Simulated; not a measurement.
CsSn2Br5 (I4/mcm), computed twice by G0W0.

The structure is tetragonal, space group I4/mcm (No. 140). Conventional cell: a = 8.483 Å, b = 8.483 Å, c = 15.280 Å, α = 90.00°, β = 90.00°, γ = 90.00°. Nearest to Cs lie 10 Br at 3.69 to 3.82 Å. Nearest to Sn lie 4 Br at 2.74 to 3.11 Å. Nearest to Br lie 4 Sn at 3.11 Å and 2 Cs at 3.82 Å. Br has 3 Sn at 2.74 to 3.50 Å and 2 Cs at 3.69 Å nearest. Farther neighbours and most contacts between anions are not listed.

```
Cs Sn Br
1.0
    -4.24150    4.24150    7.64000
     4.24150   -4.24150    7.64000
     4.24150    4.24150   -7.64000
Cs Sn Br
2 4 10
Cartesian
  0.0000 0.0000 11.4600
  0.0000 0.0000 3.8200
  -1.5346 2.7069 7.6400
  1.5346 2.7069 0.0000
  5.7761 1.5346 0.0000
  2.7069 1.5346 7.6400
  0.0000 0.0000 7.6400
  0.0000 0.0000 0.0000
  1.3590 5.6005 1.9620
  2.8825 1.3590 1.9620
  2.8825 -1.3590 9.6020
  1.3590 2.8825 9.6020
  1.3590 2.8825 5.6780
  2.8825 -1.3590 5.6780
  2.8825 1.3590 -1.9620
  1.3590 5.6005 -1.9620
```

The cell and positions come from the Crystallography Open Database and are kept as given unless a step says otherwise. Spin-orbit coupling is left out unless a run names it. PAW set soft_2, made with PBE.

The first (start LDA, 2×2×2 mesh, 175 empty bands, screening to 27 eV; 1 × NVIDIA H100 80GB HBM3 (shared by 6 runs) with 3 threads of AMD EPYC 7R13 (Zen 3), shared host) gave, on its mesh: starting gap 2.29 eV, G0W0 gap 3.48 eV, RPA ε∞ (mean) 4.71, 16 s.

The second changes empty bands from 175 to 495 and screening cutoff (eV) from 27 to 54. What does it give?

It gave: starting gap 2.29 eV, G0W0 gap 3.49 eV, RPA ε∞ (mean) 4.66, 17 s. The G0W0 gap moves by +0.003 eV, +0.00 eV from the start and +0.003 eV from the correction.

Limits: not at the basis limit; no spin-orbit coupling.

[Paths, hosts, dates, memory and timing lines, banners, echoed tables and standing remarks are left out of the program output.]

[Logs are printed without paths, hosts, clocks, repeated set-up lines and the standing remarks that a program may print on its own settings, such as how far it seeks lower states.]

[Runs of the session that timed out or met a known fault of the program may be left out.]

[Cells called generated may have been cut or substituted from an entry of the Crystallography Open Database or the Materials Project.]

[Hosts, paths, dates, database ids (printed as entryN), source tags and the programs' standing remarks are cut or masked in the printed files.]
